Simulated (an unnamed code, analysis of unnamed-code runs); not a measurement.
# Bi_S in monolayer ZrS3: energy, spin and levels, part 3 of 3

Question: what does Bi_S cost in monolayer ZrS3, which spin state does it take, and where do its states lie against the vacuum level? Model: a cell of 72 host atoms with 1 S taken out and 1 Bi put in, with vacuum above and below.

unnamed code; plane-wave PAW DFT, PBE, LDA and PBEsol; supercells relaxed in a periodic cell with vacuum, the primitive cell and the final single points with the Coulomb interaction cut along the normal.

So far. Step 4 (Band edges against the vacuum level): The band edges were searched for over the zone, on the density of this mesh. The valence top lies 6.02 eV and the conduction bottom 4.84 eV below the vacuum level: a gap of 1.18 eV. Step 5 (Relaxing the neutral defect): With the common shift of the atoms taken out, the largest displacement is 0.84 Å, and the sheet with its defect is 0.83 Å thicker than the perfect one.

**6. Energies and states on the vacuum scale**

Level of this step: plane-wave PAW DFT, PBE, Coulomb cut-off along the normal; single point of a defect in a monolayer on the structure relaxed with PBE (unnamed code).

Single points with the cut-off give energies without the images along the normal, and levels against the vacuum; the images in the plane remain.

The cell differs from the one that the last finished run ended in (c 20.000 → 39.000 Å).

File q0_M1.point.pbe/input.yaml:

```yaml
crystal:
  lattice:
    - [15.57931895, 0.0, 0.0]
    - [0.0, 10.9537917, 0.0]
    - [0.0, 0.0, 39.0]
  atoms:
    - { symbol: Zr, position: [0.00023011, 4.424e-05, 0.46502164] }
    - { symbol: Zr, position: [0.16695628, 0.1667302, 0.53591051] }
[... 33 atom lines left out ...]
    - { symbol: S, position: [0.40362254, 0.49997427, 0.42568703] }
[... 1 atom line left out ...]
    - { symbol: S, position: [0.50091624, 0.33501276, 0.48785827] }
    - { symbol: Bi, position: [0.58540434, 0.50008621, 0.40378704] }
[... 17 atom lines left out ...]
    - { symbol: Zr, position: [0.66667154, 0.33291982, 0.46565975] }
[... 2 atom lines left out ...]
    - { symbol: S, position: [0.73967214, 0.50018822, 0.42805219] }
[... 4 atom lines left out ...]
    - { symbol: Zr, position: [0.66676013, 0.66727129, 0.46569335] }
[... 6 atom lines left out ...]
    - { symbol: S, position: [0.90070236, 0.6664953, 0.57634253] }
  periodic: [true, true, false]
basis:
  ecutwfc: 420
  xc_grid: 2
hamiltonian:
  xc: pbe
kpoints:
  mp_grid: { grid: [1, 1, 1] }
magnetization:
  spin_polarized: true
  initial_magnetization: 1
  spin_locking: { lock_magnetization: hard }
scf:
  occupations: { method: fixed }
  max_iter: 100
output:
  forces: true
  eigenvalues: true
  eigenstates: { localisation: true }
  populations: true
  band_densities: [{ bands: [v1, v1] }, { bands: [c1, c1] }]
  dos: { e_range: [-4, 4], de: 0.05, method: smearing }
  write_density: true
  write_potential: true
  volumetric_format: npy
checkpoint:
  write: "../q0_M1.point.pbe.run"
  compress: false
  write_wavefunctions: false
  write_every: 100000
```

The run is started by

```bash
dft run input.yaml --threads 4 --pin off --max-ram 10362MiB --backend cpu --events-out ev --progress --plain --runs-dir out
```

Numbers of over 12 decimals in the logs are rounded to 6 here.

Output:

```text
[...]
Crystal: 72 atoms, lattice volume = 6655.452 Å³
Basis set: ecut = 420 eV, 130031 PW (Γ), exchange–correlation on 216×150×540 points (8 copies of the dense FFT grid, shifted against one another)
Bands: 347, of which v1, the nominal top of the filled ones, is band 275 counted from 1 (274 counted from 0)
Symmetry: 1 space group operations
[...]
k-points: 1
[...]
Starting moments: Σ|m| = 1 μB on 72 of 72 sites
[...]
SCF iter   1: F=—  HF=-135614.606913 eV  |F-HF|=—  |Δ(HF+E_count)|=         —  Δρ=1.09e-2 (↑1.07e-2 ↓1.09e-2)  dr2=5.38e1  dr2_m=5.82e-3  M=1.000 μB ∫|m|=1.007 μB  β_m=0.30  ethr=3.10e-3  ⟨swp⟩=6.0  Hψ=3102  notcnv=0  defer=132
[...]
SCF iter  18: F=-135601.264687 eV  HF=-135601.264687 eV  |F-HF|=6.40e-10  |Δ(HF+E_count)|=   3.20e-9  Δρ=9.04e-8 (↑8.26e-8 ↓9.04e-8)  dr2=1.67e-9  dr2_m=3.45e-10  M=1.000 μB ∫|m|=1.144 μB  ethr=1.00e-12  ⟨swp⟩=10.0  Hψ=4430  notcnv=0
SCF 1 converged in 18 iterations: F = -135601.264687 eV  dr2 = 1.67e-9
[...]
SCF converged after 18 iterations
Stability checked in part: among states of this total moment the steps that led to this state did not find it unstable. No probe was made; neither looks for a lower state of another moment (fixed_total_moment; see scf.lower_state_search)
Magnetization: 1.0000 μB (275.0000 up, 274.0000 down)
Absolute magnetization: 1.1503 μB (∫|ρ↑−ρ↓|, with the PAW one-centre terms)
[...]
Per-site moments (μB) at R_I (Å): [(-1.7708158334428448e-5, 1.076059), (-9.242489497955038e-5, 1.074465), (-1.3110695137357727e-5, 0.861860), [... 69 left out ...]
Free energy (F): -135601.264687 eV
[...]
Internal energy: -135601.264687 eV  (E = F + TS)
E sigma→0 (E₀):  -135601.264687 eV
Fermi energy:    -5.331034 (↑ -5.331034, ↓ -5.432104) eV
[...]
--- Forces (eV/Å), atoms counted from 1 ---
  atom   1  Zr    -0.00313728    -0.00421627     0.00289057
  atom   2  Zr    -0.00155467     0.00029576     0.00420603
  [... 28 atoms left out ...]
  atom  31  S     -0.00165348    -0.00187882    -0.01104020
  [... 4 atoms left out ...]
  atom  36  S     -0.00311171     0.00027011     0.00524379
  atom  37  S      0.00823463    -0.00433345     0.00484095
  atom  38  S     -0.00732214    -0.00475519     0.00528088
  atom  39  Bi    -0.00024528    -0.00105383    -0.00407373
  [... 6 atoms left out ...]
  atom  46  S     -0.00472632     0.00742386    -0.00445290
  atom  47  S     -0.00598373     0.00743542    -0.00566050
  [... 9 atoms left out ...]
  atom  57  Zr    -0.00441511     0.00450896     0.00818896
  [... 2 atoms left out ...]
  atom  60  S      0.00575352    -0.00067285    -0.01331678
  [... 4 atoms left out ...]
  atom  65  Zr    -0.00621788    -0.00107488     0.00536551
  [... 7 atoms left out ...]
  max |Σ_I F_I| component: 1.01e-5 eV/Å
--- Band table (eV) ---
[...]
° read free of the cell's end (the report's vacuum.weakly_bound_levels)
--- Löwdin populations: 72 sites ---
  site symbol       q [e]    m [muB]
     0     Zr     11.2737    -0.0000
     1     Zr     11.2744    -0.0002
  [... 28 atoms left out ...]
    30      S      6.0850     0.0352
  [... 4 atoms left out ...]
    35      S      6.1176    -0.0062
    36      S      6.3627    -0.0020
    37      S      6.3648     0.0052
    38     Bi     14.8123     0.5995
  [... 6 atoms left out ...]
    45      S      6.3649     0.0052
    46      S      6.0853     0.0356
  [... 9 atoms left out ...]
    56     Zr     11.2889     0.1005
  [... 2 atoms left out ...]
    59      S      6.2646     0.0066
  [... 4 atoms left out ...]
    64     Zr     11.2888     0.1007
  [... 7 atoms left out ...]
  spilling = 0.006818 (of n_electrons = 549.000000)
--- Band densities, each state counted as filled ---
  window                                       electrons  max residual (eV)  cut levels
  bands: [v1, v1]                    1.000000 + 1.000000             1.2e-4           0
  bands: [c1, c1]                    1.000000 + 1.000000             3.9e-4           0
```

It took 6 min on 4 threads of Arm Neoverse V1, shared host; peak memory 7.8 GiB.

With the cut-off the largest force on the relaxed structure is 0.018 eV/Å, so the structure stays at rest.

From eigenstates.tsv, first k-point; energies on the run's zero. The participation number counts the atoms that a state is spread over, of 72; bands count from 0.

| spin | band | energy (eV) | occupation | participation | largest share on | share |
| --- | --- | --- | --- | --- | --- | --- |
| down | 268 | -6.266 | 1.00 | 33.8 | S63 | 0.06 |
| down | 269 | -6.128 | 1.00 | 35.9 | S13 | 0.05 |
| down | 270 | -6.050 | 1.00 | 36.5 | S62 | 0.06 |
| down | 271 | -6.036 | 1.00 | 25.4 | S14 | 0.08 |
| down | 272 | -5.984 | 1.00 | 37.4 | S61 | 0.04 |
| down | 273 | -5.432 | 1.00 | 4.6 | Bi39 | 0.44 |
| down | 274 | -4.848 | 0.00 | 4.5 | Bi39 | 0.43 |
| down | 275 | -4.774 | 0.00 | 42.2 | Zr65 | 0.04 |
| down | 276 | -4.483 | 0.00 | 23.2 | Zr65 | 0.10 |
| down | 277 | -4.445 | 0.00 | 29.4 | Zr26 | 0.08 |
| down | 278 | -4.341 | 0.00 | 25.4 | Zr50 | 0.07 |
| up | 269 | -6.137 | 1.00 | 37.1 | S13 | 0.05 |
| up | 270 | -6.058 | 1.00 | 35.8 | S62 | 0.06 |
| up | 271 | -6.037 | 1.00 | 25.8 | S14 | 0.08 |
| up | 272 | -5.985 | 1.00 | 37.4 | S61 | 0.04 |
| up | 273 | -5.586 | 1.00 | 4.7 | Bi39 | 0.43 |
| up | 274 | -5.331 | 1.00 | 4.8 | Bi39 | 0.42 |
| up | 275 | -4.780 | 0.00 | 41.3 | Zr57 | 0.05 |
| up | 276 | -4.497 | 0.00 | 21.0 | Zr57 | 0.11 |
| up | 277 | -4.446 | 0.00 | 29.2 | Zr26 | 0.08 |
| up | 278 | -4.350 | 0.00 | 25.9 | Zr50 | 0.07 |
| up | 279 | -4.290 | 0.00 | 18.0 | Zr25 | 0.12 |

Under PBE at the zone centre alone, the highest filled state is spin up, spread over 5 of 72 atoms, and the lowest empty one, 0.48 eV above it, is spin down, spread over 4 of 72 atoms.

Valence electrons by atom (Löwdin), nearest atoms first, with the excess over far atoms of the same element, which can also hold differences between inequivalent host sites (the log counts sites from 0):

```csv
atom,distance from the centre (Å),electrons,excess
Bi39,0.83,14.812,-
S60,2.19,6.265,0.103
Zr57,2.65,11.289,0.015
Zr65,2.66,11.289,0.015
S36,3.06,6.118,-0.044
S38,3.43,6.365,0.203
S46,3.44,6.365,0.203
S47,3.61,6.085,-0.077
```

The largest moments in the atoms' spheres: Bi39 0.16, Zr65 0.05, Zr57 0.05, Zr49 0.04, S47 0.03, S31 0.03 μB.

Spin density in the ca plane at fractional y = 0.500, through the centre, with atoms of Zr and S and Bi within 0.45 Å of it.

Values in units of 1e-3 e/Å³, 13 rows by 16 columns, each cell a mean:
```
 0.0  0.0  0.0  0.0  0.0  0.0  0.0 -0.6 -0.4  0.0  0.0  0.0  0.0  0.0  0.0  0.0
 0.0  0.0  0.0  0.0  0.0  0.0  0.0 -0.1 -0.9 -0.2  0.0  0.0  0.0  0.0  0.0  0.0
 0.0  0.0  0.0  0.0  0.0  0.0 -0.1 -0.3 -1.9 -1.3 -0.1 -0.1  0.0  0.0  0.0  0.0
 0.0  0.0  0.0  0.0  0.0  0.0 -0.1 -2.8 -3.3 -1.4 -0.1 -0.1 -0.1  0.0  0.0  0.0
 0.0  0.0  0.0  0.0  0.0 -0.2 -0.1  1.8 -1.5 -1.1 -0.3 -0.2 -0.3  0.0  0.0  0.0
 0.0  0.0  0.0  0.0 -0.1 -0.4 -0.2  8.3  0.1 -1.0 -0.2 -0.1 -0.1 -0.1  0.0  0.0
 0.0  0.0  0.0  0.0  0.0 -0.1 -0.3 -0.3 -2.2 -0.7 -0.1 -0.5 -0.3 -0.5 -0.1  0.0
 0.0  0.0  0.0  0.0  0.0  0.0 -0.1 -1.2 -1.4 -0.2  0.0  0.0  0.0 -0.1  0.0  0.0
 0.0  0.0  0.0  0.0  0.0  0.0  0.0 -0.6 -0.7 -0.1  0.0  0.0  0.0  0.0  0.0  0.0
 0.0  0.0  0.0  0.0  0.0  0.0  0.0 -0.9 -1.5 -0.2  0.0  0.0  0.0  0.0  0.0  0.0
 0.0  0.0  0.0  0.0  0.0  0.0  0.0 -0.3 -1.7 -0.4  0.0  0.0  0.0  0.0  0.0  0.0
 0.0  0.0  0.0  0.0  0.0  0.0  0.0 -0.1 -0.6 -0.1  0.0  0.0  0.0  0.0  0.0  0.0
 0.0  0.0  0.0  0.0  0.0  0.0  0.0 -0.5 -0.3  0.0  0.0  0.0  0.0  0.0  0.0  0.0
```
Columns run along c (16.0 Å, from fractional 0.22 to 0.63 of the cell), rows up along a (15.6 Å). Atoms in or near the plane, at fractional coordinates: Zr at (0.54, 0.17), S at (0.43, 0.07), S at (0.51, 0.33), S at (0.43, 0.26), Zr at (0.54, 0.50), S at (0.43, 0.40), S at (0.51, 0.67), Bi at (0.40, 0.59), Zr at (0.54, 0.83), S at (0.43, 0.74), S at (0.51, 0.00), S at (0.42, 0.93).

Electrostatic potential energy in the ca plane at fractional y = 0.500, through the centre, with atoms of Zr and S and Bi within 0.45 Å of it. With pseudopotentials it is smooth inside the atoms' cores, unlike the true potential.

Values in eV, 13 rows by 16 columns, each cell a mean:
```
  0   0   0   0   0   0   0 -20 -34  -6  -5 -24 -13  -2  -1   0
  0   0   0   0   0   0   0  -9 -19  -2  -1 -11 -33 -17  -2   0
  0   0   0   0   0   0   0  -5 -16  -3  -1 -14 -38 -20  -3   0
  0   0   0   0   0   0  -1 -16 -37  -9  -3 -18 -10  -3  -1   0
  0   0   0   0   0  -1 -10 -25 -11  -4  -7 -35 -19  -1   0   0
  0   0   0   0   0  -2 -22 -45 -18  -2  -2  -8 -19  -9  -2   0
  0   0   0   0   0  -1  -4 -10  -6  -1  -2 -17 -45 -26  -3   0
  0   0   0   0   0   0  -1 -20 -37  -6  -2  -9 -13  -6  -1   0
  0   0   0   0   0   0   0 -10 -23  -5  -7 -38 -21  -1   0   0
  0   0   0   0   0   0   0 -22 -39  -6  -3 -13 -10  -4  -1   0
  0   0   0   0   0   0   0  -3  -9  -2  -2 -16 -43 -24  -3   0
  0   0   0   0   0   0   0 -13 -27  -4  -1  -9 -26 -12  -2   0
  0   0   0   0   0   0   0 -14 -29  -6  -6 -29 -15  -1  -1   0
```
Columns run along c (16.0 Å, from fractional 0.22 to 0.63 of the cell; values clipped at the 3rd and 97th percentile), rows up along a (15.6 Å). Atoms in or near the plane, at fractional coordinates: Zr at (0.54, 0.17), S at (0.43, 0.07), S at (0.51, 0.33), S at (0.43, 0.26), Zr at (0.54, 0.50), S at (0.43, 0.40), S at (0.51, 0.67), Bi at (0.40, 0.59), Zr at (0.54, 0.83), S at (0.43, 0.74), S at (0.51, 0.00), S at (0.42, 0.93).

Valence density in the ca plane at fractional y = 0.500, through the centre, with atoms of Zr and S and Bi within 0.45 Å of it. It is the smooth field of the valence electrons, not physical close to the nuclei.

Ten steps, logarithmic in the rise over the least value, from '0' (0.0 e/Å³) to '9' (6.7 e/Å³), each cell a mean:
```
00000000000000000012455554223455564310000000
00000000000000000013564554211234443211110000
00000000000000000012455543111112356642111000
00000000000000000001123221111123688874110000
00000000000000000001234432111113588863110000
00000000000000000012455554211122344432111000
00000000000000000012455565322345543211100000
00000000000000000122345543223455565310000000
00000000000000001346764322123455564310000000
00000000000000012479997422111234443211110000
00000000000000012468986421111112356542111000
00000000000000001234543211011123688874110000
00000000000000000012334332111113588863110000
00000000000000000013465554211122344432111000
00000000000000000013564564322345553211100000
00000000000000000002355543223455565310000000
00000000000000000012455554223455564310000000
00000000000000000013564564311234443211110000
00000000000000000012455543211112356542111000
00000000000000000001123221111123688874110000
00000000000000000001234332111113588863110000
00000000000000000012455554211122344432111000
00000000000000000013564564322345553211100000
00000000000000000002355543223455565310000000
```
Columns run along c (16.0 Å, from fractional 0.22 to 0.63 of the cell), rows up along a (15.6 Å). Atoms in or near the plane, at fractional coordinates: Zr at (0.54, 0.17), S at (0.43, 0.07), S at (0.51, 0.33), S at (0.43, 0.26), Zr at (0.54, 0.50), S at (0.43, 0.40), S at (0.51, 0.67), Bi at (0.40, 0.59), Zr at (0.54, 0.83), S at (0.43, 0.74), S at (0.51, 0.00), S at (0.42, 0.93).

Formation energy from total energies, with S (S12 rings, Pnnm; not the stable S8 form) and Bi (A7 rhombohedral) as references:

```
total moment (μB)  formation energy (eV)
                1                   1.65
```

At the limits that the elements set: 1.65 eV (S-rich) and 0.01 eV (Zr-rich); other compounds of these elements are not counted.

Levels in the gap that spread over about a quarter of the atoms at most (wider ones, and those within about 0.1 eV of an edge, are left out):

```csv
spin,occupation,above the perfect sheet's valence top (eV),atoms it spreads over
down,1.00,0.59,4.6
up,1.00,0.44,4.7
up,1.00,0.69,4.8
```

**7. The same structures under LDA**

LDA on the structures relaxed with PBE shows how much of the energy belongs to the functional at a fixed structure; lattice and atoms are not at rest under it.

q0_M1.point.lda/input.yaml, as its differences from q0_M1.point.pbe/input.yaml of step 6:

```diff
@@ -26,3 +26,3 @@
 hamiltonian:
-  xc: pbe
+  xc: lda
 kpoints:
@@ -39,11 +39,4 @@
   eigenvalues: true
-  eigenstates: { localisation: true }
-  populations: true
-  band_densities: [{ bands: [v1, v1] }, { bands: [c1, c1] }]
-  dos: { e_range: [-4, 4], de: 0.05, method: smearing }
-  write_density: true
-  write_potential: true
-  volumetric_format: npy
 checkpoint:
-  write: "../q0_M1.point.pbe.run"
+  write: "../q0_M1.point.lda.run"
   compress: false
```

Output:

```text
[...]
Crystal: 72 atoms, lattice volume = 6655.452 Å³
Basis set: ecut = 420 eV, 130031 PW (Γ), exchange–correlation on 216×150×540 points (8 copies of the dense FFT grid, shifted against one another)
Bands: 347, of which v1, the nominal top of the filled ones, is band 275 counted from 1 (274 counted from 0)
Symmetry: 1 space group operations
[...]
k-points: 1
[...]
Starting moments: Σ|m| = 1 μB on 72 of 72 sites
[...]
SCF iter   1: F=—  HF=-131667.864753 eV  |F-HF|=—  |Δ(HF+E_count)|=         —  Δρ=1.04e-2 (↑1.02e-2 ↓1.04e-2)  dr2=5.24e1  dr2_m=5.82e-3  M=1.000 μB ∫|m|=1.007 μB  β_m=0.30  ethr=3.10e-3  ⟨swp⟩=6.0  Hψ=3106  notcnv=0  defer=132
[...]
--- Forces (eV/Å), atoms counted from 1 ---
  atom   1  Zr     0.00409525    -0.00382867    -0.02223197
  atom   2  Zr    -0.00081628     0.00273546     0.02582016
  [... 28 atoms left out ...]
  atom  31  S      0.22273813     0.02445541     0.33475745
  [... 4 atoms left out ...]
  atom  36  S     -0.13427075     0.00032107     0.32344698
  atom  37  S      0.00286744    -0.00394007    -0.13032282
  atom  38  S     -0.00437703    -0.00438594     0.14927474
  atom  39  Bi     0.15377129    -0.00093823     0.49602831
  [... 6 atoms left out ...]
  atom  46  S     -0.00213863     0.00733809     0.13997810
  atom  47  S      0.21837754    -0.02009094     0.33996875
  [... 9 atoms left out ...]
  atom  57  Zr     0.02822105    -0.05185777     0.02728003
  [... 2 atoms left out ...]
  atom  60  S     -0.26140481    -0.00020694     0.28195890
  [... 4 atoms left out ...]
  atom  65  Zr     0.02673543     0.05447840     0.02436426
  [... 7 atoms left out ...]
  max |Σ_I F_I| component: 5.71e-6 eV/Å
--- Band table (eV) ---
[...]
° read free of the cell's end (the report's vacuum.weakly_bound_levels)
[key lines of the parts left out:]
SCF converged after 18 iterations
Magnetization: 1.0000 μB (275.0000 up, 274.0000 down)
Free energy (F): -131653.372281 eV
Fermi energy:    -5.495159 (↑ -5.495159, ↓ -5.687472) eV
```

Elapsed: 4.1 min, on 4 threads; peak memory 7.3 GiB.

Formation energy from total energies, with S (S12 rings, Pnnm; not the stable S8 form) and Bi (A7 rhombohedral) as references:

```csv
total moment (μB),formation energy (eV)
1,1.74
```

At the limits that the elements set: 1.74 eV (S-rich) and 0.03 eV (Zr-rich); other compounds of these elements are not counted.

Against PBE the formation energy goes from 1.65 to 1.74 eV.

**8. The same structures under PBEsol**

PBEsol on the structures relaxed with PBE shows how much of the energy belongs to the functional at a fixed structure; lattice and atoms are not at rest under it.

q0_M1.point.pbesol/input.yaml, as its differences from q0_M1.point.lda/input.yaml of step 7:

```diff
@@ -26,3 +26,3 @@
 hamiltonian:
-  xc: lda
+  xc: pbesol
 kpoints:
@@ -40,3 +40,3 @@
 checkpoint:
-  write: "../q0_M1.point.lda.run"
+  write: "../q0_M1.point.pbesol.run"
   compress: false
```

Output:

```text
[...]
Crystal: 72 atoms, lattice volume = 6655.452 Å³
Basis set: ecut = 420 eV, 130031 PW (Γ), exchange–correlation on 216×150×540 points (8 copies of the dense FFT grid, shifted against one another)
Bands: 347, of which v1, the nominal top of the filled ones, is band 275 counted from 1 (274 counted from 0)
Symmetry: 1 space group operations
[...]
k-points: 1
[...]
Starting moments: Σ|m| = 1 μB on 72 of 72 sites
[...]
SCF iter   1: F=—  HF=-133559.736863 eV  |F-HF|=—  |Δ(HF+E_count)|=         —  Δρ=1.04e-2 (↑1.02e-2 ↓1.04e-2)  dr2=5.13e1  dr2_m=5.74e-3  M=1.000 μB ∫|m|=1.007 μB  β_m=0.30  ethr=3.10e-3  ⟨swp⟩=6.0  Hψ=3102  notcnv=0  defer=132
[...]
--- Forces (eV/Å), atoms counted from 1 ---
  atom   1  Zr     0.00083142    -0.00401117    -0.00197470
  atom   2  Zr    -0.00063866     0.00156099     0.00717888
  [... 28 atoms left out ...]
  atom  31  S      0.12357147     0.01428470     0.20880958
  [... 4 atoms left out ...]
  atom  36  S     -0.07444489     0.00029267     0.20552273
  atom  37  S      0.00703149    -0.00409609    -0.06104390
  atom  38  S     -0.00834308    -0.00198480     0.08018993
  atom  39  Bi     0.08708883    -0.00091461     0.30356556
  [... 6 atoms left out ...]
  atom  46  S     -0.00594532     0.00475803     0.07074972
  atom  47  S      0.11920348    -0.00939346     0.21397282
  [... 9 atoms left out ...]
  atom  57  Zr     0.00839753    -0.03592239     0.03010554
  [... 2 atoms left out ...]
  atom  60  S     -0.13774562    -0.00043465     0.16829251
  [... 4 atoms left out ...]
  atom  65  Zr     0.00673335     0.03884844     0.02719619
  [... 7 atoms left out ...]
  max |Σ_I F_I| component: 6.18e-5 eV/Å
--- Band table (eV) ---
[...]
° read free of the cell's end (the report's vacuum.weakly_bound_levels)
[key lines of the parts left out:]
SCF converged after 18 iterations
Magnetization: 1.0000 μB (275.0000 up, 274.0000 down)
Free energy (F): -133546.325297 eV
Fermi energy:    -5.352107 (↑ -5.352107, ↓ -5.480131) eV
```

Wall time 3.8 min (4 threads); peak memory 7.8 GiB.

Formation energy from total energies, with S (S12 rings, Pnnm; not the stable S8 form) and Bi (A7 rhombohedral) as references:

| total moment (μB) | formation energy (eV) |
| --- | --- |
| 1 | 1.72 |

At the limits that the elements set: 1.72 eV (S-rich) and 0.02 eV (Zr-rich); other compounds of these elements are not counted.

Against PBE the formation energy goes from 1.65 to 1.72 eV.

**9. Summary of results**

```
valence top of the perfect sheet below vacuum                               : 6.02 eV
gap of the perfect sheet (PBE)                                              : 1.18 eV
largest displacement, common shift taken out                                : 0.84 Å
atoms nearest to the centre                                                 : Bi 0.83, S 2.19, Zr 2.65, Zr 2.66, S 3.06, S 3.43, S 3.44 Å
formation energy, elements as references (PBE)                              : 1.65 eV
formation energy, elements as references (LDA)                              : 1.74 eV
formation energy, elements as references (PBEsol)                           : 1.72 eV
moment of the lowest state among those obtained                             : 1 μB
levels over 0.1 eV inside the gap, on about a quarter of the atoms or fewer : 3
```

**Reading.** Under PBE the neutral defect costs 1.65 eV against the perfect sheet and the elements' reference phases, with the moment held at 1 μB, the only one obtained. 3 localised Kohn–Sham levels lie inside the gap, counting those on about a quarter of the atoms or fewer and clear of the band edges; the highest filled one is 0.69 eV above the valence top. Across PBE, LDA and PBEsol the formation energy spans 0.09 eV on one structure. Limits: the images lie 11.0 Å apart in the plane; semilocal functionals make the gap too small and spread bound carriers; Kohn–Sham levels are not transition levels, and excitons, strong in sheets, are left out; spin–orbit coupling, which matters for the heavy atoms here, is left out; a free-standing sheet, no substrate.

[Logs are printed without paths, hosts, clocks, repeated set-up lines and the standing remarks that a program may print on its own settings, such as how far it seeks lower states.]

[Hosts, paths, dates, database ids (printed as entryN), source tags and the programs' standing remarks are cut or masked in the printed files.]

[Maps of the electrostatic potential energy from the unnamed code leave out the sawtooth potential of an applied field or a dipole correction, so their vacuum need not be flat.]
